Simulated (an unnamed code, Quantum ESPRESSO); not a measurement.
## AlN (P6_3mc): Raman and infrared activity

Which lines does AlN (P6_3mc) show in Raman and infrared spectra?

Calculated with Quantum ESPRESSO 8.0 development, patched; DFT LDA, scalar-relativistic, plane waves, PseudoDojo norm-conserving pseudopotentials.

**What experiment says.**

“Electronic structure and chemical bonding anisotropy investigation of wurtzite AlN” (2011, arxiv:1112.6088) quotes from earlier work for AlN, wurtzite (literature value): lattice constant a (a lattice parameter, reported experimental value) 3.111 Å [Literature experimental value cited in the paper's theory part].

For AlN, wurtzite (m-face PVT-grown bulk crystal, 300 K), “Structural, Surface and Optical Studies of m- and c-Face AlN Crystals Grown by Physical Vapor Transport Method” (2023, pmc:10004678) gives, by micro-Raman, 532 nm excitation: Raman mode (E2(low)) about 247.6 cm⁻¹; Raman mode (A1(TO)) about 610.4 cm⁻¹ [m-face sample; 325 nm excitation gives 609.2 cm-1]; Raman mode (E2(high)) about 656.1 cm⁻¹ [stress-sensitive mode; residual stress in the crystal is evaluated from it]; Raman mode (E1(TO)) about 669.1 cm⁻¹.

Report form: the programs' logs are mostly left out.

The database entry behind the starting cell differs from later determinations by our own check (inner coordinate u about 0.002 short), so it need not match the best structure at ambient conditions.

### 1. Set-up

It takes space group P6_3mc (No. 186, hexagonal). Conventional cell: a = 3.113 Å, b = 3.113 Å, c = 4.981 Å, α = 90.00°, β = 90.00°, γ = 120.00°. Al has 4 N at 1.89 Å nearest. N has 4 Al at 1.89 Å nearest. Farther neighbours and most contacts between anions are not listed.

### 2. A probe with smearing

A cheap run with smearing and empty bands tells whether the crystal has a gap, which decides between fixed occupations and smearing later on.

probe.in

```
&CONTROL
  calculation = 'scf'
  prefix      = 'x'
  outdir      = './tmp'
  pseudo_dir  = './pseudo'
  tprnfor     = .true.
  tstress     = .true.
  verbosity   = 'high'
/
&SYSTEM
  ibrav       = 0
  nat         = 4
  ntyp        = 2
  ecutwfc     = 72.0
  occupations = 'smearing'
  smearing    = 'gaussian'
  degauss     = 0.01
/
&ELECTRONS
  conv_thr         = 1.0d-07
  mixing_beta      = 0.7
  electron_maxstep = 100
/
ATOMIC_SPECIES
 Al     26.9815  Al.upf
 N      14.0070  N.upf
CELL_PARAMETERS angstrom
     3.113000000    0.000000000    0.000000000
    -1.556500000    2.695937080    0.000000000
     0.000000000    0.000000000    4.981000000
ATOMIC_POSITIONS crystal
 Al     0.333333330   0.666666670   0.000000000
 Al     0.666666670   0.333333330   0.500000000
 N      0.333333330   0.666666670   0.380000000
 N      0.666666670   0.333333330   0.880000000
K_POINTS automatic
 6 6 4 0 0 0
```

Launch:

```sh
> OMP_NUM_THREADS=1 mpirun -n 8 pw.x -nk 8 -in probe.in > probe.out
```

Numbers from this step:

```
volume per atom   : 10.45 Å³
pressure          : -6.339 GPa
gap on the k-mesh : 4.255 eV
```

A gap of 4.3 eV opens on this mesh, so the crystal is taken as an insulator; the start stands at -6.3 GPa.

### 3. Relaxation

Frequencies change by per cents with a per cent of volume, so the structure is first brought to rest at this level of theory.

relax.in

```
&CONTROL
  calculation   = 'vc-relax'
  prefix        = 'x'
  outdir        = './tmp'
  pseudo_dir    = './pseudo'
  tprnfor       = .true.
  tstress       = .true.
  forc_conv_thr = 2.0d-05
  etot_conv_thr = 1.0d-07
  nstep         = 40
/
&SYSTEM
  ibrav       = 0
  nat         = 4
  ntyp        = 2
  ecutwfc     = 72.0
  occupations = 'fixed'
  nbnd        = 10
/
&ELECTRONS
  conv_thr         = 1.0d-11
  mixing_beta      = 0.7
  electron_maxstep = 100
/
&IONS
/
&CELL
  press_conv_thr = 0.2
/
ATOMIC_SPECIES
 Al     26.9815  Al.upf
 N      14.0070  N.upf
CELL_PARAMETERS angstrom
     3.113000000    0.000000000    0.000000000
    -1.556500000    2.695937080    0.000000000
     0.000000000    0.000000000    4.981000000
ATOMIC_POSITIONS crystal
 Al     0.333333330   0.666666670   0.000000000
 Al     0.666666670   0.333333330   0.500000000
 N      0.333333330   0.666666670   0.380000000
 N      0.666666670   0.333333330   0.880000000
K_POINTS automatic
 9 9 4 0 0 0
```

Launch:

```sh
> OMP_NUM_THREADS=1 mpirun -n 8 pw.x -nk 8 -in relax.in > relax.out
```

The steps of the relaxation:

```csv
step,energy less that of the first step (eV),largest force (eV/Å),pressure (GPa),volume (Å³)
1,0.0000,0.1142,-6.31,41.80
2,-0.0268,0.0342,0.30,40.47
3,-0.0269,0.0248,-0.01,40.53
4,-0.0271,0.0091,-0.12,40.54
5,-0.0271,0.0007,-0.05,40.53
6,-0.0271,0.0002,-0.01,40.52
7,-0.0271,0.0001,0.00,40.52
8,-0.0237,0.0000,-0.13,40.52
```

```csv
"conventional cell, symmetrised",before,after,change
a (Å),3.113,3.081,-1.0 %
b (Å),3.113,3.081,-1.0 %
c (Å),4.981,4.930,-1.0 %
volume (Å³/atom),10.45,10.13,-3.1 %
```

The last row of the table of steps is pw.x's closing run on a basis chosen anew for the final cell, so its energy can jump.

Read from the output:

- volume per atom: 10.13 Å³
- pressure: -0.1333 GPa
- gap on the k-mesh: 4.506 eV

The volume changes by -3.1 % from the cell with which this run began.

### 4. Ground state

Perturbation theory inherits every error of the wavefunctions, so the threshold is set near the limit of the arithmetic. With a gap, occupations are fixed, which also allows the response to an electric field.

scf.in

```
&CONTROL
  calculation = 'scf'
  prefix      = 'x'
  outdir      = './tmp'
  pseudo_dir  = './pseudo'
  tprnfor     = .true.
  tstress     = .true.
/
&SYSTEM
  ibrav       = 0
  nat         = 4
  ntyp        = 2
  ecutwfc     = 72.0
  occupations = 'fixed'
  nbnd        = 10
/
&ELECTRONS
  conv_thr         = 1.0d-12
  mixing_beta      = 0.7
  electron_maxstep = 100
/
ATOMIC_SPECIES
 Al     26.9815  Al.upf
 N      14.0070  N.upf
CELL_PARAMETERS angstrom
     3.080557190    0.000000000    0.000000000
    -1.540278595    2.667840784    0.000000000
     0.000000000    0.000000000    4.930336414
ATOMIC_POSITIONS crystal
 Al     0.333333333   0.666666667  -0.000995377
 Al     0.666666667   0.333333333   0.499004623
 N      0.333333333   0.666666667   0.380995377
 N      0.666666667   0.333333333   0.880995377
K_POINTS automatic
 9 9 4 0 0 0
```

Launch:

```sh
> OMP_NUM_THREADS=1 mpirun -n 8 pw.x -nk 8 -in scf.in > scf.out
```

The cell stands at -0.13 GPa, close enough for phonons.

### 5. Zone-centre response

At q = 0 one unit cell holds all displacements; symmetry groups them into irreducible representations that are solved one by one. The response to a field gives ε∞ and the Born charges, which polar modes need. Third-order response adds the Raman tensors.

ph.in

```
phonons
&INPUTPH
  prefix = 'x'
  outdir = './tmp'
  fildyn = 'g.dyn'
  tr2_ph = 1.0d-18
  epsil  = .true.
  lraman = .true.
  elop   = .true.
/
0.000000000 0.000000000 0.000000000
```

Launch:

```sh
> OMP_NUM_THREADS=1 mpirun -n 8 ph.x -nk 8 -in ph.in > ph.out
```

This step gave:

- miss of the charge sum rule: 0.001440 e
- largest acoustic frequency at the zone centre before the sum rule: -0.65 cm⁻¹
- highest optical zone-centre mode (no LO-TO term): 737.3 cm⁻¹
- lowest optical zone-centre mode: 241.6 cm⁻¹
- mean high-frequency dielectric constant: 4.419
- largest Born charge in size (third of the trace): 2.562 e

Born charge (rows field, columns displacement), before the sum rule (e), principal values of the symmetric part by kind of site:

```csv
atom,atoms with these values,low,middle,high,mean
Al1,2,2.51,2.51,2.67,2.56
N3,2,-2.67,-2.51,-2.51,-2.56
```

In full for N3:

```
-2.51  0.00  0.00
 0.00 -2.51  0.00
 0.00  0.00 -2.67
```

High-frequency dielectric tensor:

```
4.35 0.00 0.00
0.00 4.35 0.00
0.00 0.00 4.56
```

The acoustic modes at Γ come out as far as 0.7 cm⁻¹ from zero, where they should vanish, a small numerical error; the Born charges miss their sum rule by 0.0014 e, which is good.

### 6. Zone-centre analysis

A rigid shift of the crystal must cost nothing, but grids and finite bases break this; the acoustic sum rule is imposed before the matrix is diagonalised again. With Born charges the intensities follow, and the static dielectric tensor.

dynmat.in

```
&INPUT
  fildyn = 'g.dyn'
  asr    = 'crystal'
  fileig = 'dynmat.eig'
  lperm  = .true.
/
```

Launch:

```sh
> dynmat.x -in dynmat.in > dynmat.out
```

Read from the output:

```
mean static dielectric constant : 8.372
```

Unit eigenvectors of the mass-weighted matrix after the sum rule; no LO-TO term. Modes at Γ, with each element's share of the kinetic energy:

```csv
mode,frequency (cm⁻¹),symmetry,Al %,N %
1,0.0,acoustic,66,34
2,0.0,acoustic,66,34
3,0.0,acoustic,66,34
4,241.6,E2,71,29
5,241.6,E2,71,29
6,555.4,B1,100,0
7,626.2,A1,34,66
8,674.2,E2,29,71
9,674.2,E2,29,71
10,684.7,E1,34,66
11,684.7,E1,34,66
12,737.3,B1,0,100
```

Displacements in mode 4 (241.6 cm⁻¹), the largest set to 1:
```
Al1  1.00  0.39  0.00
Al2 -1.00 -0.39  0.00
N3  -0.89 -0.35  0.00
N4   0.89  0.35  0.00
```

Displacements in mode 12 (737.3 cm⁻¹), the largest set to 1:
```
Al1  0.00  0.00  0.00
Al2  0.00  0.00  0.00
N3   0.00  0.00  1.00
N4   0.00  0.00 -1.00
```

Degenerate modes summed, no LO-TO term. Lines of the infrared spectrum (strongest = 100):

```csv
position (cm⁻¹),lines merged,label,"IR intensity, relative"
242,2,E2,0.0
555,1,B1,0.0
626,1,A1,57
674,2,E2,0.0
685,2,E1,100
737,1,B1,0.0
```

Degenerate modes summed. Raman lines, with heights relative to the strongest:

```csv
position (cm⁻¹),lines merged,label,"Raman activity, relative"
242,2,E2,0.6
555,1,B1,0.0
626,1,A1,100
674,2,E2,93
685,2,E1,48
737,1,B1,0.0
```

Static dielectric tensor (ions relaxed, fixed cell):

```
7.88 0.00 0.00
0.00 7.88 0.00
0.00 0.00 9.35
```

The rule moves no optical mode by more than 0.1 cm⁻¹.

### 7. Sum rules set otherwise: a sum rule for molecules or wires on a crystal

This rule also removes rotations, which suits wires and not a crystal; it is tried to see the harm.

dynmat.in

```
&INPUT
  fildyn = 'g.dyn'
  asr    = 'one-dim'
  fileig = 'dynmat.eig'
  lperm  = .true.
/
```

Launch:

```sh
> dynmat.x -in dynmat.in > dynmat.out
```

The run ended normally, but on settings that are not sound.

The fault: a sum rule for molecules or wires on a crystal; 1 optical mode is projected out to zero frequency, as if it were a rotation.

For a crystal the rule has to be 'simple' or 'crystal'.

Zone-centre frequencies as printed; negative means imaginary. Modes:

```csv
mode,frequency (cm⁻¹)
1,0
2,0
3,0
4,0
5,243.3
6,459.6
7,555.4
8,626.2
9,676.6
10,684.7
11,687.7
12,737.3
```

### 8. Sum rules set otherwise (asr simple)

The rule can be imposed in more than one way; the choices should agree where the raw error is small.

dynmat.in

```
&INPUT
  fildyn = 'g.dyn'
  asr    = 'simple'
  fileig = 'dynmat.eig'
  lperm  = .true.
/
```

Launch:

```sh
> dynmat.x -in dynmat.in > dynmat.out
```

Zone-centre frequencies as printed; negative means imaginary. Modes:

```csv
mode,frequency (cm⁻¹)
1,0
2,0
3,0
4,241.6
5,241.6
6,555.4
7,626.2
8,674.2
9,674.2
10,684.7
11,684.7
12,737.3
```

Against the first rule no mode moves by more than 0.1 cm⁻¹.

### 9. The LO-TO splitting (1 0 0)

A longitudinal polar mode sets up a macroscopic field that stiffens it; the term hangs on the direction from which q goes to zero.

dynmat.in

```
&INPUT
  fildyn = 'g.dyn'
  asr    = 'crystal'
  fileig = 'dynmat.eig'
  q(1)   = 1.0
  q(2)   = 0.0
  q(3)   = 0.0
/
```

Launch:

```sh
> dynmat.x -in dynmat.in > dynmat.out
```

Numbers from this step:

* highest mode moved by the LO-TO term: 921.9 cm⁻¹

Zone-centre frequencies as printed; negative means imaginary. Modes:

```csv
mode,frequency (cm⁻¹)
1,0
2,0
3,0
4,241.6
5,241.6
6,555.4
7,626.2
8,674.2
9,674.2
10,684.7
11,737.3
12,921.9
```

The field moves one mode, from 685 to 922 cm⁻¹; the others stay.

### 10. The LO-TO splitting (0 0 1)

dynmat.in

```
&INPUT
  fildyn = 'g.dyn'
  asr    = 'crystal'
  fileig = 'dynmat.eig'
  q(1)   = 0.0
  q(2)   = 0.0
  q(3)   = 1.0
/
```

Launch:

```sh
> dynmat.x -in dynmat.in > dynmat.out
```

This step gave:

| Property | Result |
| --- | --- |
| highest mode moved by the LO-TO term | 896.5 cm⁻¹ |

Zone-centre frequencies as printed; negative means imaginary. Modes:

```csv
mode,frequency (cm⁻¹)
1,0
2,0
3,0
4,241.6
5,241.6
6,555.4
7,674.2
8,674.2
9,684.7
10,684.7
11,737.3
12,896.5
```

The field moves one mode, from 626 to 896 cm⁻¹; the others stay.

### 11. Modes along a direction of q (1 1 1)

dynmat.in

```
&INPUT
  fildyn = 'g.dyn'
  asr    = 'crystal'
  fileig = 'dynmat.eig'
  q(1)   = 1.0
  q(2)   = 1.0
  q(3)   = 1.0
/
```

Launch:

```sh
> dynmat.x -in dynmat.in > dynmat.out
```

Read from the output:

```
highest mode moved by the LO-TO term : 914.3 cm⁻¹
```

Zone-centre frequencies as printed; negative means imaginary. Modes:

```csv
mode,frequency (cm⁻¹)
1,0
2,0
3,0
4,241.6
5,241.6
6,555.4
7,645.4
8,674.2
9,674.2
10,684.7
11,737.3
12,914.3
```

The field moves 2 modes; the highest of them now lies at 914 cm⁻¹, where the highest that moved away lay at 685.

### 12. A second program

A second program on the same cell, potentials, cutoff and meshes tests the implementation of the phonon response, not its convergence. Its field response is summed in its own way. Its k mesh is centred on Γ.

This step: DFT LDA, scalar-relativistic, plane waves, PseudoDojo norm-conserving pseudopotentials (unnamed code).

input.yaml

```yaml
crystal:
  lattice:
    - [3.0805571897, 0.0, 0.0]
    - [-1.5402785946, 2.6678407843, 0.0]
    - [0.0, 0.0, 4.930336414]
  atoms:
    - { symbol: Al, position: [0.3333333333, 0.6666666667, -0.0009953768] }
    - { symbol: Al, position: [0.6666666667, 0.3333333333, 0.4990046232] }
    - { symbol: "N", position: [0.3333333333, 0.6666666667, 0.3809953768] }
    - { symbol: "N", position: [0.6666666667, 0.3333333333, 0.8809953768] }
kpoints:
  mp_grid: { grid: [9, 9, 4] }
hamiltonian:
  xc: lda
  pseudopotentials: { kind: nc, accuracy: standard }
scf:
  occupations: { method: fixed }
output:
  eigenvalues: true
basis:
  ecutwfc: 979.61
phonons:
  method: dfpt
  dielectric: true
  rigid_motions: translations
  raman: true
```

Launch:

```sh
> dft run input.yaml --threads 8 --pin off --max-ram 16384MiB --backend cpu --events-out ev --progress --plain --runs-dir out
```

Wall time 83 s (8 threads); peak memory 2.1 GiB; 11 min of CPU time.

This step gave:

- sum-rule residual before enforcement: 1.52e-4 eV/Å²
- miss of the charge sum rule: 7.24e-4 e
- estimated error of the dielectric tensor: 0.01282
- estimated error of the Born charges: 0.01007 e
- mean high-frequency dielectric constant: 4.417
- mean static dielectric constant: 8.371
- highest mode moved by the LO-TO term: 922.0 cm⁻¹

Transverse modes. Infrared lines, with heights relative to the strongest:

```csv
position (cm⁻¹),label,"IR intensity ((D/Å)²/amu), degenerate modes summed, relative"
242,E2,0.0
555,B1,0.0
626,A1,57
674,E2,0.0
685,E1,100
737,B1,0.0
```

Activity x (w_L - w)^4 (n + 1)/w, 532 nm, 300 K. Lines of the Raman spectrum (strongest = 100):

```csv
position (cm⁻¹),label,"Stokes intensity, strongest 100"
242,E2,2.2
555,B1,0.0
626,A1,100
674,E2,84
685,E1,42
737,B1,0.0
```

The log warns that the force constants on this k mesh are to be taken as unconverged.

### 13. The two compared: QE PseudoDojo and the unnamed code, PseudoDojo

Worked out from the results:

```yaml
root_mean_square_difference: 0 cm⁻¹
largest_difference: 0.01 cm⁻¹
```

Frequencies side by side, by row:

```csv
q (reciprocal lattice),mode,QE PseudoDojo (cm⁻¹),"unnamed code, PseudoDojo (cm⁻¹)"
0 0 0,1,0,0
0 0 0,2,0,0
0 0 0,3,0,0
0 0 0,4,241.6,241.6
0 0 0,5,241.6,241.6
0 0 0,6,555.4,555.4
0 0 0,7,626.2,626.2
0 0 0,8,674.2,674.2
0 0 0,9,674.2,674.2
0 0 0,10,684.7,684.7
0 0 0,11,684.7,684.7
0 0 0,12,737.3,737.3
```

The two runs side by side. Further quantities:

```csv
quantity,QE PseudoDojo,"unnamed code, PseudoDojo"
mean ε∞,4.419,4.417
"largest Born charge in size (e; the first before, the second after the charge sum rule)",2.562,2.562
summed IR intensity ((D/Å)²/amu),98.63,98.64
summed Raman activity (Å⁴/amu),50.34,50.82
```

At the zone centre the largest difference (acoustic modes at Γ apart) is 0.001 % of the highest mode.

### 14. What came out

```yaml
space_group_after_relaxation: P6_3mc
volume_per_atom: 10.1 Å³
gap_on_the_k_mesh: 4.51 eV
highest_optical_zone_centre_mode_no_lo_to_term: 737.3 cm⁻¹
lowest_optical_zone_centre_mode: 241.6 cm⁻¹
highest_mode_moved_by_the_lo_to_term: 921.9 cm⁻¹
mean_high_frequency_dielectric_constant: 4.42
largest_born_charge_in_size_third_of_the_trace: 2.56 e
mean_static_dielectric_constant: 8.37
imaginary_optical_modes_at_the_zone_centre_no_q_mesh_in_this_session: none
largest_difference_from_dft_pseudodojo: 0.01 cm⁻¹
```

What this shows: The largest Raman activity of AlN (P6_3mc) lies at 626 cm⁻¹ and the strongest infrared line at 685 cm⁻¹ (transverse modes). At the LDA level the optical modes of AlN (P6_3mc) at the zone centre (no LO-TO term) run from 242 to 737 cm⁻¹. Along the directions run, the highest mode that the macroscopic field moves lies at 922 cm⁻¹. Lattice motion raises the mean dielectric constant from 4.419 to 8.372. The Born charge of Al is 2.562 e against a formal charge of +3, somewhat under it. Of the 9 optical modes, 4 are Raman active alone, 2 are silent and 3 are both infrared and Raman active. QE PseudoDojo and the unnamed code, PseudoDojo agree to 0.01 cm⁻¹ (0.001 % of the highest mode compared) on all solved modes but the acoustic ones at Γ, without the LO-TO term. These are harmonic frequencies at zero temperature: anharmonic shifts and linewidths and thermal expansion are left out. The relaxation ran at 72 Ry, under the 84 Ry recommended for these files; the stress of so short a basis can leave the cell about one per cent too small. The unnamed code warns that the cutoff lies 14 % under the one recommended for these files; agreement at one cutoff is not convergence. The unnamed code's log warns that force constants on this k mesh are to be taken as unconverged, an error that the frequencies of both programs share. The build is a development version in which the Raman tensors of release 7.5 are mended; dynmat.x leaves out the electro-optic term of LO lines.

Comparison with the measured values:

| quantity | measured | LDA PseudoDojo norm-conserving, Quantum ESPRESSO |
| --- | --- | --- |
| lattice constant a (Å) | 3.111 | 3.081 (-1.0 %) |
| Raman mode, E2(low) (cm⁻¹) | 247.6 | 242 (-2.4 %) |
| Raman mode, A1(TO) (cm⁻¹) | 610.4 | 626 (+2.6 %) |
| Raman mode, E2(high) (cm⁻¹) | 656.1 | 674 (+2.8 %) |
| Raman mode, E1(TO) (cm⁻¹) | 669.1 | 685 (+2.3 %) |

Measured values from arxiv:1112.6088 (2011) and pmc:10004678 (2023).

**Verdict.** Measured modes were matched to the nearest mode of that symmetry; at LDA PseudoDojo norm-conserving, Quantum ESPRESSO, 4 of them have a partner, and the computed frequencies miss them by 2.5 % on average (mean signed +1.3 %), which is good agreement. The lattice constant a is off by -1.0 %: fair agreement. The grades are ours: good and fair within 0.7 and 1.5 % for the lattice constant a and 3 and 7 % for the Raman mode. For lattice constants and Raman mode the calculation has a static lattice, without zero-point motion or thermal expansion (measured at up to 300 K). Limits of convergence are named above.

[Host names and launcher messages were left out of these logs when they were recorded.]

[Logs are printed without paths, hosts, clocks, repeated set-up lines and the standing remarks that a program may print on its own settings, such as how far it seeks lower states.]

[Hosts, paths, dates, database ids (printed as entryN), source tags and the programs' standing remarks are cut or masked in the printed files.]
